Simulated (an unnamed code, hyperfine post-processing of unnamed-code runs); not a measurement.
# 17O NMR of paramagnetic TiBrO

Aim: the shifts that the unpaired electrons of Ti give to the NMR lines of 17O and 81Br in TiBrO at 340 K.

Method: DFT, PBEsol+U, plane-wave PAW, default files (PAW set soft_2), collinear spin, scalar-relativistic, in the unnamed code.

In doubt: where a d or f shell is part filled, a hybrid can land on a higher state (unnamed code), so the values of those runs are not to be relied on.

### 1. Starting point

The structure is orthorhombic, space group Pmmn (No. 59). The conventional cell has a = 3.487 Å, b = 3.787 Å, c = 8.529 Å, α = 90.00°, β = 90.00°, γ = 90.00°. Nearest to Br lie 2 Ti at 2.56 Å. Ti has 4 O at 1.97 to 2.19 Å and 2 Br at 2.56 Å nearest. Nearest to O lie 4 Ti at 1.97 to 2.19 Å. Farther neighbours and most contacts between anions are not listed.

The cell is an entry of the Crystallography Open Database; it need not be the form that is stable at ambient conditions. The atoms were relaxed beforehand at this level of theory at fixed cell, with all moments parallel.

### 2. Saturated spin state

With all Ti moments parallel, the spin density at each nucleus is that of the fully magnetised paramagnet. A Hubbard U holds the open shell closer to the ion than the plain functional does, which changes how much spin reaches the ligands.

Input file input.yaml:

```yaml
crystal:
  lattice:
    - [3.487, 0.0, 0.0]
    - [0.0, 3.787, 0.0]
    - [0.0, 0.0, 8.529]
  atoms:
    - { symbol: Br, position: [0.0, 0.0, 0.6709661767] }
    - { symbol: Br, position: [0.5, 0.5, 0.3290338233] }
    - { symbol: Ti, position: [0.5, 0.0, 0.8906146638], spin: 1.0 }
    - { symbol: Ti, position: [0.0, 0.5, 0.1093853362], spin: 1.0 }
    - { symbol: O, position: [0.0, 0.0, 0.0468968216] }
    - { symbol: O, position: [0.5, 0.5, 0.9531031784] }
magnetization:
  spin_polarized: true
kpoints:
  mp_grid: { grid: [6, 6, 3] }
scf:
  lower_state_search: "off"
  occupations: { method: fermi_dirac, width: 0.02 }
hamiltonian:
  xc: pbesol
  hubbard: [{ species: Ti, l: d, u_eff: 3 }]
output:
  efg:
    contact_densities: true
    quadrupole_moments_barn: { Br: 0.2579, Ti: 0.302, O: -0.02558 }
  forces: false
  write_density: true
  write_potential: true
  elf: true
  volumetric_format: npy
```

On the command line:

```console
$ dft run input.yaml --threads 4 --pin off --max-ram 8192MiB --backend cpu --events-out ev --progress --plain --runs-dir out
```

Numbers of over 12 decimals in the logs are rounded to 6 here.

The log of the run:

```text
[a pick of lines, long numbers rounded; other set-up, energy and force rows are left out]
Functional definition: PBEsol
Crystal: 6 atoms, lattice volume = 112.628 Å³
Basis set: ecut = 420 eV, 2215 PW (Γ)
Symmetry: 8 space group operations
Magnetic group: BNS 59.405 (UNI 503), of the structure as read, at distance tolerance 4.8e-5 Å
k-points: 32 of 108
Functional: x = pbesol(κ = 0.804, μ = 0.123457), c = pbesol(β = 0.046)
SCF iter   1: F=—  HF=-11545.048075 eV  |F-HF|=—  |Δ(HF+E_count)|=         —  Δρ=2.40e-2 (↑2.40e-2 ↓2.09e-2)  dr2=3.30e0  dr2_m=1.15e-1  M=2.000 μB ∫|m|=2.453 μB  β_m=1.00  ethr=3.10e-3  ⟨swp⟩=6.6  Hψ=9261  notcnv=0
preconditioner: auto → Kerker (q_TF=auto, 2.383 Å⁻¹)  [metal: Δε(μ)=0.014 eV  Ē_g=8.713 eV  σ=0.020 eV  W_gap=0.17  n_scr=26 (ndim 8)  ℏωp=20.4 eV  f_vac=0.029  D(μ)=3.66/eV (n_scr^D=26)]
SCF iter   2: F=—  HF=-11545.211418 eV  |F-HF|=—  |Δ(HF+E_count)|=   1.63e-1  Δρ=2.02e-2 (↑2.02e-2 ↓1.28e-2)  dr2=1.79e0  dr2_m=4.48e-2  M=2.000 μB ∫|m|=2.496 μB  β_m=1.00  ethr=3.10e-3  ⟨swp⟩=2.0  Hψ=2886  notcnv=0  defer=81
SCF iter   3: F=—  HF=-11545.342994 eV  |F-HF|=—  |Δ(HF+E_count)|=   1.32e-1  Δρ=1.17e-2 (↑1.17e-2 ↓5.38e-3)  dr2=3.98e-1  dr2_m=2.05e-2  M=2.000 μB ∫|m|=2.393 μB  β_m=0.30  ethr=3.10e-3  ⟨swp⟩=2.3  Hψ=3012  notcnv=0  defer=81
SCF iter   4: F=—  HF=-11545.606429 eV  |F-HF|=—  |Δ(HF+E_count)|=   2.63e-1  Δρ=8.83e-3 (↑8.83e-3 ↓3.65e-3)  dr2=1.14e-1  dr2_m=2.85e-2  M=2.000 μB ∫|m|=2.369 μB  β_m=0.30  ethr=7.95e-4  ⟨swp⟩=2.8  Hψ=3684  notcnv=0  defer=123
SCF iter   5: F=—  HF=-11545.842148 eV  |F-HF|=—  |Δ(HF+E_count)|=   2.36e-1  Δρ=7.01e-3 (↑7.01e-3 ↓4.67e-3)  dr2=3.92e-2  dr2_m=2.79e-2  M=2.000 μB ∫|m|=2.318 μB  β_m=0.30  ethr=2.27e-4  ⟨swp⟩=2.6  Hψ=3306  notcnv=0  defer=125
SCF iter   6: F=—  HF=-11546.014474 eV  |F-HF|=—  |Δ(HF+E_count)|=   1.72e-1  Δρ=4.84e-3 (↑3.72e-3 ↓4.84e-3)  dr2=1.27e-2  dr2_m=1.64e-2  M=2.000 μB ∫|m|=2.285 μB  β_m=0.30  ethr=7.85e-5  ⟨swp⟩=2.7  Hψ=3865  notcnv=0  defer=149
SCF iter   7: F=—  HF=-11546.109229 eV  |F-HF|=—  |Δ(HF+E_count)|=   9.48e-2  Δρ=3.45e-3 (↑2.98e-3 ↓3.45e-3)  dr2=5.39e-3  dr2_m=9.98e-3  M=2.000 μB ∫|m|=2.254 μB  β_m=0.30  ethr=2.53e-5  ⟨swp⟩=2.9  Hψ=3374  notcnv=0  defer=149
SCF iter   8: F=—  HF=-11546.159409 eV  |F-HF|=—  |Δ(HF+E_count)|=   5.02e-2  Δρ=2.78e-3 (↑2.15e-3 ↓2.78e-3)  dr2=1.58e-3  dr2_m=6.03e-3  M=2.000 μB ∫|m|=2.231 μB  β_m=0.30  ethr=1.08e-5  ⟨swp⟩=2.6  Hψ=3654  notcnv=0  defer=152
SCF iter   9: F=—  HF=-11546.185578 eV  |F-HF|=—  |Δ(HF+E_count)|=   2.62e-2  Δρ=1.97e-3 (↑1.97e-3 ↓1.88e-3)  dr2=3.10e-4  dr2_m=3.79e-3  M=2.000 μB ∫|m|=2.212 μB  β_m=0.30  ethr=3.16e-6  ⟨swp⟩=2.1  Hψ=3694  notcnv=0  defer=152
SCF iter  10: F=—  HF=-11546.199361 eV  |F-HF|=—  |Δ(HF+E_count)|=   1.38e-2  Δρ=1.67e-3 (↑1.67e-3 ↓1.38e-3)  dr2=1.53e-4  dr2_m=2.36e-3  M=2.000 μB ∫|m|=2.198 μB  β_m=0.30  ethr=6.21e-7  ⟨swp⟩=2.2  Hψ=3790  notcnv=0  defer=154
[...]
SCF iter  14: F=—  HF=-11546.215288 eV  |F-HF|=—  |Δ(HF+E_count)|=   2.61e-3  Δρ=1.89e-4 (↑1.82e-4 ↓1.89e-4)  dr2=2.17e-5  dr2_m=2.86e-5  M=2.000 μB ∫|m|=2.149 μB  β_m=0.82  ethr=2.60e-8  ⟨swp⟩=3.4  Hψ=4838  notcnv=0  defer=154
SCF iter  15: F=—  HF=-11546.215334 eV  |F-HF|=—  |Δ(HF+E_count)|=   4.64e-5  Δρ=1.39e-4 (↑1.39e-4 ↓5.40e-5)  dr2=3.27e-5  dr2_m=2.34e-6  M=2.000 μB ∫|m|=2.145 μB  β_m=0.74  ethr=2.60e-8  ⟨swp⟩=2.5  Hψ=3632  notcnv=0  defer=154
SCF iter  16: F=—  HF=-11546.215331 eV  |F-HF|=—  |Δ(HF+E_count)|=   3.31e-6  Δρ=2.47e-5 (↑2.47e-5 ↓1.70e-5)  dr2=2.39e-6  dr2_m=1.48e-7  M=2.000 μB ∫|m|=2.144 μB  β_m=0.86  ethr=2.60e-8  ⟨swp⟩=2.4  Hψ=3230  notcnv=0  defer=154
SCF iter  17: F=—  HF=-11546.215331 eV  |F-HF|=—  |Δ(HF+E_count)|=   7.18e-8  Δρ=9.17e-6 (↑9.17e-6 ↓6.10e-6)  dr2=6.94e-7  dr2_m=2.84e-8  M=2.000 μB ∫|m|=2.144 μB  β_m=0.93  ethr=4.77e-9  ⟨swp⟩=2.1  Hψ=2792  notcnv=0  defer=154
SCF iter  18: F=—  HF=-11546.215331 eV  |F-HF|=—  |Δ(HF+E_count)|=   3.52e-8  Δρ=2.63e-6 (↑2.63e-6 ↓2.14e-6)  dr2=2.11e-7  dr2_m=1.20e-9  M=2.000 μB ∫|m|=2.144 μB  β_m=0.96  ethr=1.39e-9  ⟨swp⟩=2.3  Hψ=3067  notcnv=0  defer=154
iter 19 met the thresholds in force, and the SCF goes on: an eigenvalue changes by 0.32 meV, over its tolerance of 0.07 meV (output.eigenvalues, Limitations)
SCF iter  19: F=-11546.215331 eV  HF=-11546.215331 eV  |F-HF|=2.68e-8  |Δ(HF+E_count)|=   2.21e-8  Δρ=2.02e-6 (↑2.02e-6 ↓1.58e-6)  dr2=3.98e-8  dr2_m=3.83e-10  M=2.000 μB ∫|m|=2.144 μB  β_m=0.97  ethr=2.00e-10  ⟨swp⟩=8.7  Hψ=5767  notcnv=0
iter 20 met the thresholds in force, and the SCF goes on: an eigenvalue changes by 0.20 meV, over its tolerance of 0.06 meV (output.eigenvalues, Limitations)
SCF iter  20: F=-11546.215331 eV  HF=-11546.215331 eV  |F-HF|=4.59e-9  |Δ(HF+E_count)|=   5.01e-9  Δρ=8.95e-7 (↑7.38e-7 ↓8.95e-7)  dr2=6.79e-9  dr2_m=2.72e-10  M=2.000 μB ∫|m|=2.144 μB  β_m=1.00  ethr=7.96e-11  ⟨swp⟩=1.0  Hψ=5806  notcnv=0
SCF iter  21: F=-11546.215331 eV  HF=-11546.215331 eV  |F-HF|=6.92e-8  |Δ(HF+E_count)|=   1.43e-8  Δρ=2.18e-6 (↑2.18e-6 ↓1.81e-6)  dr2=7.30e-8  dr2_m=6.48e-11  M=2.000 μB ∫|m|=2.144 μB  ethr=1.36e-11  ⟨swp⟩=1.1  Hψ=6708  notcnv=0
SCF 1 converged in 21 iterations: F = -11546.215331 eV  dr2 = 7.30e-8
SCF converged after 21 iterations
an eigenvalue changed by more than its tolerance at an iteration that met the thresholds in force, so the SCF went on 2 times, its first undamped step at iteration 20: the last check found none over its tolerance
Magnetization: 2.0000 μB (26.0000 up, 24.0000 down)
Absolute magnetization: 2.1323 μB (∫|ρ↑−ρ↓|, with the PAW one-centre terms)
Per-site moments (μB) at R_I (Å): [(-0.0069086, 1.055658), (-0.0069086, 1.055658), (0.688690, 0.811419), (0.688690, 0.811419), (-0.014713, 0.811419), (-0.014713, 0.811419)]
Free energy (F): -11546.215331 eV
Fermi energy:    7.279869 eV
--- PAW observables at the nuclei: V_zz in 10²¹ V/m², potentials from the cell's mean, atoms counted from 1 ---
  atom   1  Br V_zz =   -10.441041   η = 0.3332   by run symmetry: allowed   C_q = -65.1103 MHz
            electrostatic potential = -4908.366742 V   contact ρ = 292713.473910 e/Å³   contact ρ_s (e/Å³): all electrons +0.099390, valence +0.108510
  atom   2  Br V_zz =   -10.441041   η = 0.3332   by run symmetry: allowed   C_q = -65.1103 MHz
            electrostatic potential = -4908.366742 V   contact ρ = 292713.473910 e/Å³   contact ρ_s (e/Å³): all electrons +0.099390, valence +0.108510
  atom   3  Ti V_zz =    +1.987259   η = 0.8327   by run symmetry: allowed   C_q = +14.5116 MHz
            electrostatic potential = -2524.524515 V   contact ρ = 56637.786166 e/Å³   contact ρ_s (e/Å³): all electrons -0.610117, valence +1.166564
  atom   4  Ti V_zz =    +1.987259   η = 0.8327   by run symmetry: allowed   C_q = +14.5116 MHz
            electrostatic potential = -2524.524515 V   contact ρ = 56637.786166 e/Å³   contact ρ_s (e/Å³): all electrons -0.610117, valence +1.166564
  atom   5  O  V_zz =    -1.806558   η = 0.2651   by run symmetry: allowed   C_q = +1.1174 MHz
            electrostatic potential = -621.291391 V   contact ρ = 2142.926552 e/Å³   contact ρ_s (e/Å³): all electrons -0.106358, valence -0.131710
  atom   6  O  V_zz =    -1.806558   η = 0.2651   by run symmetry: allowed   C_q = +1.1174 MHz
            electrostatic potential = -621.291391 V   contact ρ = 2142.926552 e/Å³   contact ρ_s (e/Å³): all electrons -0.106358, valence -0.131710
--- Band table (eV; the first three rows and the last of 64) ---
  k-point 0 ↑: bands = ["-51.0557", "-51.0223", "-27.6942", "-27.5891", "-27.3231", "-27.3229", "-27.2405", "-27.1902", "-12.5358", "-11.5802", "-8.2411", "-8.0576", "0.5887", "0.9523", "1.4995", "1.5134", "2.9957", "3.4240", "3.5696", "4.5437", "4.6868", "4.7826", "5.0864", "5.1383", "5.7283", "6.0015", "7.9743", "8.9764", "9.6522", "9.8272", "9.9237", "10.0584"]
  k-point 1 ↑: bands = ["-51.0557", "-51.0223", "-27.6942", "-27.5891", "-27.3231", "-27.3229", "-27.2405", "-27.1902", "-12.5356", "-11.5802", "-8.2724", "-8.0233", "0.4832", "0.9522", "1.5137", "1.6030", "3.2927", "3.4114", "3.5689", "4.1268", "4.7781", "4.7969", "5.0336", "5.0937", "5.7419", "6.0187", "7.9744", "8.9763", "9.5952", "9.8197", "9.8827", "10.3008"]
  k-point 2 ↑: bands = ["-51.0525", "-51.0235", "-27.7108", "-27.6262", "-27.3168", "-27.3033", "-27.2452", "-27.1943", "-12.3732", "-11.5198", "-8.1836", "-8.0239", "0.3629", "1.1518", "1.4864", "1.5540", "2.8449", "3.1448", "3.3899", "4.2892", "4.5281", "4.5627", "4.7383", "5.0895", "5.7006", "6.1034", "8.3669", "9.0402", "9.1385", "9.1887", "10.3102", "10.4234"]
  k-point 31 ↓: bands = ["-50.1726", "-50.1726", "-27.3857", "-27.3857", "-26.3081", "-26.3081", "-26.0535", "-26.0535", "-11.4673", "-11.4673", "-7.5790", "-7.5790", "0.2403", "0.2403", "2.3408", "2.3408", "2.5490", "2.5490", "2.7141", "2.7141", "3.8590", "3.8590", "4.1183", "4.1183", "9.1460", "9.1460", "9.7660", "9.7660", "10.7474", "10.7474", "10.8471", "10.8471"]
Occupation matrices written to <dir>
```

It took 9.1 s on 4 threads of Arm Neoverse V2, shared host; peak memory 0.61 GiB.

The cell holds 2.00 μB on 2 Ti, so S = 0.50. The contact field is B = (2μ₀/3) μB ρ_s, 7.769 T for 1 e/Å³, and A_iso = γB/(2πS) sums over all ions. The valence part leaves out the polarisation of the shells that the files keep in the core (H has none; for Li and Na most or all inner electrons count as valence):

| site | atom | atoms in cell | links to Ti | field (T) | valence part (T) | A_iso (MHz) |
| --- | --- | --- | --- | --- | --- | --- |
| O | 5 | 2 | bonded to 4 Ti at 1.97 to 2.19 Å | -0.826 | -1.02 | 9.54 |
| Br | 1 | 2 | bonded to 2 Ti at 2.56 Å | 0.772 | 0.843 | 17.8 |

Spin density in the ac plane at fractional y = 0.000, with atoms of Br and Ti and O within 0.2 Å of it.

Ten even steps from '0' (-0.03 e/Å³) to '9' (0.87 e/Å³), each cell a mean:
```
00000158400000
00012469632100
00125789874100
00011269521100
00000146300000
00000011100000
00000000000000
00000000000000
00000000000000
00000000000000
00000000000000
00000000000000
00000000000000
00000000000000
00000000000000
00000000000000
00000000000000
00000000000000
00000000000000
00000000000000
00000000000000
00000000000000
00000000000000
00000112100000
```
Columns run along a (3.5 Å), rows up along c (8.5 Å). Atoms in or near the plane, at fractional coordinates: Br at (0.00, 0.67), Ti at (0.50, 0.89), O at (0.00, 0.05).

### 3. Reversing single moments

Above the ordering point the moments are not free: their couplings set the Weiss constant, which scales every shift. Reversing one ion measures these couplings, and shows at once how much of each shift that ion sends.

input.yaml, the sections that differ from step 2:

```yaml
crystal:
  lattice:
    - [3.487, 0.0, 0.0]
    - [0.0, 3.787, 0.0]
    - [0.0, 0.0, 8.529]
  atoms:
    - { symbol: Br, position: [0.0, 0.0, 0.6709661767] }
    - { symbol: Br, position: [0.5, 0.5, 0.3290338233] }
    - { symbol: Ti, position: [0.5, 0.0, 0.8906146638], spin: -0.7 }
    - { symbol: Ti, position: [0.0, 0.5, 0.1093853362], spin: 0.7 }
    - { symbol: O, position: [0.0, 0.0, 0.0468968216] }
    - { symbol: O, position: [0.5, 0.5, 0.9531031784] }
output:
  efg:
    contact_densities: true
    quadrupole_moments_barn: { Br: 0.2579, Ti: 0.302, O: -0.02558 }
  forces: false
# magnetization, kpoints, scf, hamiltonian: as in step 2
```

The log of the run:

```text
[a pick of lines, long numbers rounded; other set-up, energy and force rows are left out]
[...]
atom   1  Br V_zz =   -10.438087   η = 0.3429   by run symmetry: allowed   C_q = -65.0919 MHz
[...]
atom   2  Br V_zz =   -10.438617   η = 0.3429   by run symmetry: allowed   C_q = -65.0952 MHz
[...]
atom   3  Ti V_zz =    +2.002048   η = 0.7923   by run symmetry: allowed   C_q = +14.6196 MHz
[...]
atom   4  Ti V_zz =    +2.001713   η = 0.7922   by run symmetry: allowed   C_q = +14.6172 MHz
[...]
atom   5  O  V_zz =    -1.913853   η = 0.2609   by run symmetry: allowed   C_q = +1.1838 MHz
[...]
atom   6  O  V_zz =    -1.913790   η = 0.2611   by run symmetry: allowed   C_q = +1.1837 MHz
[...]
Occupation matrices written to <dir>
```

The job ended after 14 s (4 threads; peak memory 0.54 GiB).

The parallel state has -11546.2153 eV at zero smearing. Each flip reverses one ion with all its periodic images. It gives an energy and, by half the change of the contact field, the share of that set of ions in each shift at 340 K (ppm; atoms of one site can get unlike shares):

| atom reversed | energy (eV) | change (meV) | O | Br |
| --- | --- | --- | --- | --- |
| Ti3 | -11546.2082 | 7.1 | -1390 / -245 | 328 / 1200 |

In mean-field theory Θ = ΔE (S + 1) / (6 S k_B): Θ = 41 K. Couplings between an ion and its own images are missing, and in this cell images lie no farther than 1.2 times the shortest distance between magnetic ions, so couplings that may matter are lost and this Θ is not relied on. Θ = 0 is used for the shifts.

### 4. Cost against result

Spin transfer to the ligands hangs on how far the functional delocalises the open shell, so other levels show how much the fields depend on it.

Contact fields (T) with all moments parallel; times on 4 threads of Arm Neoverse V2, shared host. HSE06 ran on a 4×4×2 mesh, against 6×6×3 for the first row.

| level | moment (μB) | time | O | Br |
| --- | --- | --- | --- | --- |
| PBEsol +U Ti 3 eV | 2.00 | 9.1 s | -0.826 | 0.772 |
| PBEsol +U Ti 2 eV | 2.00 | 7.8 s | -0.734 | 0.926 |
| PBEsol +U Ti 1 eV (gap closed) | 2.00 | 8.3 s | -0.699 | 1.12 |
| HSE06 (in doubt) | 2.00 | 40 s | -0.524 | 1.06 |

### 5. Shifts at temperature

The shift is δ = B · g μB (S + 1) / (3 k_B (T − Θ)) with g = 2; at 340 K and Θ = 0 K one tesla gives 1976 ppm. The anisotropy is a sum over point dipoles on the Ti ions, scaled alike; on atoms bound to Ti, spin in their own p shell adds an anisotropy that this leaves out.

| site | nucleus | δ_iso (ppm) | with the calculated Θ | reduced anisotropy (ppm) | asymmetry |
| --- | --- | --- | --- | --- | --- |
| O | 17O | -1630 | -1860 | 598 | 0.88 |
| Br | 81Br | 1530 | 1740 | -224 | 0.97 |

The reduced anisotropy is δ_zz − δ_iso, with zz the principal value farthest from δ_iso. The Weiss constant adds its own doubt: exchange couplings from semilocal functionals with a U can miss even their sign, and a Θ lower by 100 K would lower every shift by 23 %.

17O MAS at 11.7 T (67.6 MHz), 20 kHz, 340 K; contact and dipolar shift alone, no orbital or quadrupolar part; lines under 1.5 % of the strongest are left out. NMR lines, with heights relative to the strongest:

| position (ppm) | label | intensity |
| --- | --- | --- |
| -2520.6 | O -3 | 1.8 |
| -2224.6 | O -2 | 10 |
| -1928.6 | O -1 | 46 |
| -1632.5 | O centre | 100 |
| -1336.5 | O +1 | 41 |
| -1040.5 | O +2 | 12 |
| -744.4 | O +3 | 2.1 |

81Br MAS at 11.7 T (135.0 MHz), 20 kHz, 340 K; contact and dipolar shift alone, no orbital or quadrupolar part; lines under 1.5 % of the strongest are left out. NMR lines, with heights relative to the strongest:

| position (ppm) | label | intensity |
| --- | --- | --- |
| 1229.3 | Br -2 | 4.6 |
| 1377.4 | Br -1 | 23 |
| 1525.6 | Br centre | 100 |
| 1673.7 | Br +1 | 23 |
| 1821.9 | Br +2 | 4.5 |

### 6. What came out

| Item | Value |
| --- | --- |
| spin of Ti | 0.50 |
| Weiss constant, mean field (rough, not used) | 41 K |
| 17O contact shift at 340 K, Θ = 0 K | -1630 ppm |
| 81Br contact shift at 340 K, Θ = 0 K | 1530 ppm |

**Reading.** At 340 K the Ti moments shift 17O on O by -1630 ppm and 81Br on Br by 1530 ppm, scaled with a pure Curie law. No measured Weiss constant is at hand, and the one from single flips is too rough to scale with, so the shifts are given for a pure Curie law; each 30 K of Θ would move them by about 9 %. The calculated Θ of 41 K would multiply them by 1.14. Over the levels shown that keep the moment and carry no mark, the field at O runs from -0.826 T (PBEsol +U Ti 3 eV) to -0.734 T (PBEsol +U Ti 2 eV). 2 further runs of this session (trial settings, or flips that did not finish) are not shown. All this holds only well above the ordering temperature and the strongest exchange, neither of which is computed. The orbital (chemical) shift and the pseudocontact shift from g anisotropy are not included. The moment is taken as spin only; Ti in this state can carry an orbital part, which tends to lower the real effective moment. For anions bound to the magnetic ion the point-dipole anisotropy lacks the spin in their own p orbitals, and their lines are broad and relax fast. The dipole sum is for a spherical crystallite; bulk susceptibility, which broadens real lines, and quadrupolar couplings are left out.

[Logs are printed without paths, hosts, clocks, repeated set-up lines and the standing remarks that a program may print on its own settings, such as how far it seeks lower states.]

[Hosts, paths, dates, database ids (printed as entryN), source tags and the programs' standing remarks are cut or masked in the printed files.]
